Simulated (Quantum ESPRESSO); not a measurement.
# Collinear magnetic orders of CrSe2 with Quantum ESPRESSO, part 2 of 3

Wanted: the moments of CrSe2 and the energy of each order that was tried.

Quantum ESPRESSO 7.5; PBEsol with U = 3.5 eV on Cr d (ortho-atomic projectors); plane waves with GBRV 1.5 PBEsol potentials, no spin-orbit coupling.

So far, absolute magnetization (μB): step 2 (start 1: ferro +) 3.98.

### Step 3. Start 2: antiferro q=(0,1/2,1/2) +−

This order needs a doubled cell of 6 atoms. The wavevector q is in fractions of the reciprocal vectors of the crystal's primitive cell, as the cells of these inputs are built from it; moments change sign between cells as cos(2π q·R).

pw.in reads:

```
&CONTROL
  calculation = 'scf'
  prefix = 'pwscf'
  outdir = './tmp'
  pseudo_dir = './pseudo'
  disk_io = 'nowf'
/
&SYSTEM
  ibrav = 0
  celldm(1) = 8
  nat = 6
  ntyp = 3
  ecutwfc = 40
  ecutrho = 280
  nbnd = 36
  occupations = 'smearing'
  smearing = 'fd'
  degauss = 0.00367493
  nspin = 2
  starting_magnetization(1) = 0.2143
  starting_magnetization(2) = -0.2143
  starting_magnetization(3) = 0
/
&ELECTRONS
  conv_thr = 1.2d-08
  electron_maxstep = 150
  mixing_beta = 0.3
/
ATOMIC_SPECIES
Cr1    51.9961 cr_pbesol_v1.5.uspp.F.UPF
Cr2    51.9961 cr_pbesol_v1.5.uspp.F.UPF
Se     78.9710 se_pbesol_v1.uspp.F.UPF
CELL_PARAMETERS alat
   0.8333847648077    0.0000000000000    0.0000000000000
  -0.8333847648077    1.4434647548815    0.0000000000000
  -0.4166923824039    0.7217323774408    1.3636799600999
ATOMIC_POSITIONS crystal
Cr1     0.0000000000    0.0000000000    0.0000000000
Cr2     0.0000000000    0.5000000000    0.0000000000
Se      0.6666666700    0.7902411600    0.7528510100
Se      0.6666666700    0.2902411600    0.7528510100
Se      0.3333333300    0.2097588400    0.2471489900
Se      0.3333333300    0.7097588400    0.2471489900
K_POINTS automatic
6 3 6 0 0 0
HUBBARD {ortho-atomic}
U Cr1-3d 3.5000
U Cr2-3d 3.5000
```

Command:

```
$ OMP_NUM_THREADS=1 mpirun -n 4 pw.x -nk 4 -in pw.in > pw.out
```

What it wrote:

```text
[banner, memory and clock lines left out]
Program PWSCF v.7.5 starts

     Message from routine setup:
     using ibrav=0 with symmetry is DISCOURAGED, use correct ibrav instead

     bravais-lattice index     =            0
     lattice parameter (alat)  =       8.0000  a.u.
     unit-cell volume          =     839.9127 (a.u.)^3
     number of atoms/cell      =            6
     number of atomic types    =            3
     number of electrons       =        52.00
     number of Kohn-Sham states=           36
     kinetic-energy cutoff     =      40.0000  Ry
     charge density cutoff     =     280.0000  Ry
     scf convergence threshold =      1.2E-08
     mixing beta               =       0.3000
     number of iterations used =            8  plain     mixing
     Exchange-correlation= SLA  PW   PSX  PSC
                           (   1   4  10   8   0   0   0)
     Hubbard projectors: ortho-atomic
     Hubbard parameters of DFT+U (Dudarev formulation) in eV:
     U(Cr1-3d) =  3.5000
     U(Cr2-3d) =  3.5000

     Internal variables: lda_plus_u =T, lda_plus_u_kind = 0

     Internal variables: orbital_resolved =F, hub_pot_fix =F, apply_U = F

     celldm(1)=   8.000000  celldm(2)=   0.000000  celldm(3)=   0.000000
     celldm(4)=   0.000000  celldm(5)=   0.000000  celldm(6)=   0.000000

     crystal axes: (cart. coord. in units of alat)
               a(1) = (   0.833385   0.000000   0.000000 )
               a(2) = (  -0.833385   1.443465   0.000000 )
               a(3) = (  -0.416692   0.721732   1.363680 )

     reciprocal axes: (cart. coord. in units 2 pi/alat)
               b(1) = (  1.199926  0.692778  0.000000 )
               b(2) = (  0.000000  0.692778 -0.366655 )
               b(3) = (  0.000000 -0.000000  0.733310 )

     PseudoPot. # 1 for Cr read from file:
     cr_pbesol_v1.5.uspp.F.UPF
     Pseudo is Ultrasoft + core correction, Zval = 14.0

     PseudoPot. # 2 for Cr read from file:
     cr_pbesol_v1.5.uspp.F.UPF
     Pseudo is Ultrasoft + core correction, Zval = 14.0

     PseudoPot. # 3 for Se read from file:
     se_pbesol_v1.uspp.F.UPF
     Pseudo is Ultrasoft + core correction, Zval =  6.0

     atomic species   valence    mass     pseudopotential
     Cr1              14.00    51.99610     Cr( 1.00)
     Cr2              14.00    51.99610     Cr( 1.00)
     Se                6.00    78.97100     Se( 1.00)

     Starting magnetic structure
     atomic species   magnetization
     Cr1             0.214
     Cr2            -0.214
     Se              0.000

      4 Sym. Ops., with inversion, found

   Cartesian axes

     site n.     atom                  positions (alat units)
         1        Cr1    tau(   1) = (   0.0000000   0.0000000   0.0000000  )
         2        Cr2    tau(   2) = (  -0.4166924   0.7217324   0.0000000  )
         3        Se     tau(   3) = (  -0.4166924   1.6840422   1.0266478  )
         4        Se     tau(   4) = (   0.0000000   0.9623098   1.0266478  )
         5        Se     tau(   5) = (  -0.0000000   0.4811549   0.3370321  )
         6        Se     tau(   6) = (  -0.4166924   1.2028873   0.3370321  )

     number of k points=    34  Fermi-Dirac smearing, width (Ry)=  0.0037
                       cart. coord. in units 2pi/alat
        k(    1) = (   0.0000000   0.0000000   0.0000000), wk =   0.0092593
        k(    2) = (   0.0000000   0.0000000   0.1222183), wk =   0.0185185
        k(    3) = (   0.0000000   0.0000000   0.2444366), wk =   0.0185185
        k(    4) = (   0.0000000   0.0000000  -0.3666549), wk =   0.0092593
        k(    5) = (   0.0000000   0.2309259  -0.1222183), wk =   0.0185185
        [... 29 further k-points ...]

     Dense  grid:    66513 G-vectors     FFT dimensions: (  36,  72,  72)

     Smooth grid:    28705 G-vectors     FFT dimensions: (  27,  54,  54)

     Check: negative core charge=   -0.000002
     Generating pointlists ...
     new r_m :   0.2423 (alat units)  1.9386 (a.u.) for type    1
     new r_m :   0.2423 (alat units)  1.9386 (a.u.) for type    2
     new r_m :   0.2423 (alat units)  1.9386 (a.u.) for type    3

     Initial potential from superposition of free atoms

     starting charge      49.9997, renormalised to      52.0000

     negative rho (up, down):  1.352E-03 1.352E-03

     STARTING HUBBARD OCCUPATIONS:

     =================== HUBBARD OCCUPATIONS ===================
     ------------------------ ATOM    1 ------------------------
     Tr[ns(  1)] (up, down, total) =   3.40000  0.00000  3.40000
     Atomic magnetic moment for atom   1 =   3.40000
     [... lines left out ...]
     ------------------------ ATOM    2 ------------------------
     Tr[ns(  2)] (up, down, total) =   0.00000  3.40000  3.40000
     Atomic magnetic moment for atom   2 =  -3.40000
     [... lines left out ...]
     Number of occupied Hubbard levels =    6.8000

     Atomic wfc used for Hubbard projectors are orthogonalized

     Starting wfcs are   36 randomized atomic wfcs

     Self-consistent Calculation

     iteration #  1     ecut=    40.00 Ry     beta= 0.30
     Davidson diagonalization with overlap
     ethr =  1.00E-02,  avg # of iterations =  4.4

     =================== HUBBARD OCCUPATIONS ===================
     ------------------------ ATOM    1 ------------------------
     Tr[ns(  1)] (up, down, total) =   3.19693  0.48276  3.67969
     Atomic magnetic moment for atom   1 =   2.71416
     [... lines left out ...]
     ------------------------ ATOM    2 ------------------------
     Tr[ns(  2)] (up, down, total) =   0.48274  3.19746  3.68021
     Atomic magnetic moment for atom   2 =  -2.71472
     [... lines left out ...]
     Number of occupied Hubbard levels =    7.3599

     negative rho (up, down):  1.498E-03 1.497E-03

     total energy              =    -523.40365366 Ry
     estimated scf accuracy    <       1.40304150 Ry

     total magnetization       =    -0.00 Bohr mag/cell
     absolute magnetization    =     5.81 Bohr mag/cell

     iteration #  2     ecut=    40.00 Ry     beta= 0.30
     Davidson diagonalization with overlap
     ethr =  2.70E-03,  avg # of iterations =  2.1

     negative rho (up, down):  1.372E-03 1.372E-03

     total energy              =    -523.61177684 Ry
     estimated scf accuracy    <       1.98504538 Ry

     total magnetization       =    -0.00 Bohr mag/cell
     absolute magnetization    =     7.14 Bohr mag/cell

     [... further iterations left out ...]

     iteration # 13     ecut=    40.00 Ry     beta= 0.30
     Davidson diagonalization with overlap
     ethr =  1.55E-10,  avg # of iterations =  2.8

     negative rho (up, down):  3.012E-03 3.012E-03

     total energy              =    -523.83791983 Ry
     estimated scf accuracy    <       0.00000001 Ry

     total magnetization       =    -0.00 Bohr mag/cell
     absolute magnetization    =     7.14 Bohr mag/cell

     iteration # 14     ecut=    40.00 Ry     beta= 0.30
     Davidson diagonalization with overlap
     ethr =  2.75E-11,  avg # of iterations =  4.2

     negative rho (up, down):  3.012E-03 3.012E-03

     Magnetic moment per site  (integrated on atomic sphere of radius R)
     atom   1 (R=0.242)  charge= 12.1052  magn=  2.9303
     atom   2 (R=0.242)  charge= 12.1052  magn= -2.9303
     atom   3 (R=0.242)  charge=  3.6726  magn=  0.0366
     atom   4 (R=0.242)  charge=  3.6726  magn= -0.0366
     atom   5 (R=0.242)  charge=  3.6726  magn=  0.0366
     atom   6 (R=0.242)  charge=  3.6726  magn= -0.0366

     End of self-consistent calculation

     =================== HUBBARD OCCUPATIONS ===================
     ------------------------ ATOM    1 ------------------------
     Tr[ns(  1)] (up, down, total) =   3.89927  0.61068  4.50995
     Atomic magnetic moment for atom   1 =   3.28860
     [... lines left out ...]
     ------------------------ ATOM    2 ------------------------
     Tr[ns(  2)] (up, down, total) =   0.61067  3.89928  4.50995
     Atomic magnetic moment for atom   2 =  -3.28860
     [... lines left out ...]
     Number of occupied Hubbard levels =    9.0199

     [... lines left out ...]
     the Fermi energy is     7.3993 ev

!    total energy              =    -523.83791991 Ry
     estimated scf accuracy    <          4.6E-09 Ry
     smearing contrib. (-TS)   =      -0.00128382 Ry
     internal energy E=F+TS    =    -523.83663610 Ry

     The total energy is F=E-TS. E is the sum of the following terms:
     one-electron contribution =    -283.32224600 Ry
     hartree contribution      =     160.55889633 Ry
     xc contribution           =    -162.34442744 Ry
     ewald contribution        =    -239.01646782 Ry
     Hubbard energy            =       0.28760882 Ry

     total magnetization       =    -0.00 Bohr mag/cell
     absolute magnetization    =     7.14 Bohr mag/cell

     convergence has been achieved in  14 iterations
```

Elapsed: 94 s, on 4 MPI ranks of Arm Neoverse V1, shared host; peak memory 0.76 GiB.

Spin moment in the atom's sphere by atom:

```tsv
atom	spin moment in the atom's sphere (μB)
Cr1	2.93
Cr2	-2.93
Se3	0.04
Se4	-0.04
Se5	0.04
Se6	-0.04
```

This step gave:

* smearing term TS: 0.01747 eV
* magnetization: 0 μB
* absolute magnetization: 7.138 μB
* final state: antiferromagnetic

### Step 4. Start 3: antiferro q=(0,0,1/2) +−

This order needs a doubled cell of 6 atoms.

pw.in reads:

```
&CONTROL
  calculation = 'scf'
  prefix = 'pwscf'
  outdir = './tmp'
  pseudo_dir = './pseudo'
  disk_io = 'nowf'
/
&SYSTEM
  ibrav = 0
  celldm(1) = 8
  nat = 6
  ntyp = 3
  ecutwfc = 40
  ecutrho = 280
  nbnd = 36
  occupations = 'smearing'
  smearing = 'fd'
  degauss = 0.00367493
  nspin = 2
  starting_magnetization(1) = 0.2143
  starting_magnetization(2) = -0.2143
  starting_magnetization(3) = 0
/
&ELECTRONS
  conv_thr = 1.2d-08
  electron_maxstep = 150
  mixing_beta = 0.3
/
ATOMIC_SPECIES
Cr1    51.9961 cr_pbesol_v1.5.uspp.F.UPF
Cr2    51.9961 cr_pbesol_v1.5.uspp.F.UPF
Se     78.9710 se_pbesol_v1.uspp.F.UPF
CELL_PARAMETERS alat
   0.8333847648077    0.0000000000000    0.0000000000000
  -0.4166923824039    0.7217323774408    0.0000000000000
   0.0000000000000    0.0000000000000    2.7273599201999
ATOMIC_POSITIONS crystal
Cr1     0.0000000000    0.0000000000    0.0000000000
Cr2     0.0000000000    0.0000000000    0.5000000000
Se      0.6666666700    0.3333333300    0.3764255050
Se      0.6666666700    0.3333333300    0.8764255050
Se      0.3333333300    0.6666666700    0.1235744950
Se      0.3333333300    0.6666666700    0.6235744950
K_POINTS automatic
6 6 3 0 0 0
HUBBARD {ortho-atomic}
U Cr1-3d 3.5000
U Cr2-3d 3.5000
```

What it wrote:

```text
     [... lines left out ...]
Program PWSCF v.7.5 starts
     [... lines left out ...]
     number of atoms/cell      =            6
     [... lines left out ...]
     number of electrons       =        52.00
     number of Kohn-Sham states=           36
     kinetic-energy cutoff     =      40.0000  Ry
     charge density cutoff     =     280.0000  Ry
     scf convergence threshold =      1.2E-08
     [... lines left out ...]
     12 Sym. Ops., with inversion, found
     [... lines left out ...]
     number of k points=    17  Fermi-Dirac smearing, width (Ry)=  0.0037
     [... lines left out ...]
     iteration # 15     ecut=    40.00 Ry     beta= 0.30
     [... lines left out ...]
     Magnetic moment per site  (integrated on atomic sphere of radius R)
     atom   1 (R=0.242)  charge= 12.1134  magn=  3.0358
     atom   2 (R=0.242)  charge= 12.1134  magn= -3.0359
     atom   3 (R=0.242)  charge=  3.6729  magn=  0.2080
     atom   4 (R=0.242)  charge=  3.6729  magn= -0.2080
     atom   5 (R=0.242)  charge=  3.6729  magn= -0.2080
     atom   6 (R=0.242)  charge=  3.6729  magn=  0.2080
     [... lines left out ...]
     Tr[ns(  1)] (up, down, total) =   3.95538  0.55632  4.51171
     [... lines left out ...]
     Tr[ns(  2)] (up, down, total) =   0.55633  3.95541  4.51174
     [... lines left out ...]
     the Fermi energy is     7.4330 ev
!    total energy              =    -523.84784461 Ry
     estimated scf accuracy    <          7.9E-09 Ry
     smearing contrib. (-TS)   =      -0.00154276 Ry
     [... lines left out ...]
     total magnetization       =    -0.00 Bohr mag/cell
     absolute magnetization    =     7.97 Bohr mag/cell
     convergence has been achieved in  15 iterations
```

The job ended after 48 s (4 MPI ranks; peak memory 0.66 GiB).

Spin moment in the atom's sphere by atom:

```tsv
atom	spin moment in the atom's sphere (μB)
Cr1	3.04
Cr2	-3.04
Se3	0.21
Se4	-0.21
Se5	-0.21
Se6	0.21
```

Numbers from this step:

```yaml
smearing_term_ts: 0.02099 eV
magnetization: 0 μB
absolute_magnetization: 7.971 μB
final_state: antiferromagnetic
```

### Step 5. The states side by side

An order is kept where moments of 0.15 μB or more survive with the typed signs; meshes match where a doubled cell samples the same k points as the first cell.

Orders:

```tsv
start	final state	typed order kept	energy over the lowest (meV a seeded atom)	largest site moment (μB)	net moment (μB a cell of the first run)	mesh matched	CPU time (s)
ferro +	ferromagnetic	yes	0	3	2.665	yes	75.32
antiferro q=(0,1/2,1/2) +-	antiferromagnetic	yes	69.05	2.93	0	yes	374.3
antiferro q=(0,0,1/2) +-	antiferromagnetic	yes	1.537	3.036	0	yes	193.3
```

### Step 6. A Heisenberg model

E = −Σ J e·e over ordered pairs of unit vectors, so each pair counts twice. As many shells are taken as there are differences of energy, so the couplings are solved for and no residual tests the model; further shells are folded in, and shells whose pairs keep their relative signs in all orders cancel and are not probed. Couplings from the energies:

```tsv
pair	distance (Å)	neighbours an atom	J (meV)
Cr-Cr	3.528	6	8.44
Cr-Cr	5.773	2	0.3843
```

(Continued in part 3 of 3.)

[Logs and program files are shortened in this print: banners, set-up blocks, solver, clock and traceback lines can be left out without a mark of their own.]

[Logs are printed without paths, hosts, clocks, repeated set-up lines and the standing remarks that a program may print on its own settings, such as how far it seeks lower states.]

[Hosts, paths, dates, database ids (printed as entryN), source tags and the programs' standing remarks are cut or masked in the printed files.]

[Where a cell is said to come from a database of computed structures, the database is the Materials Project.]
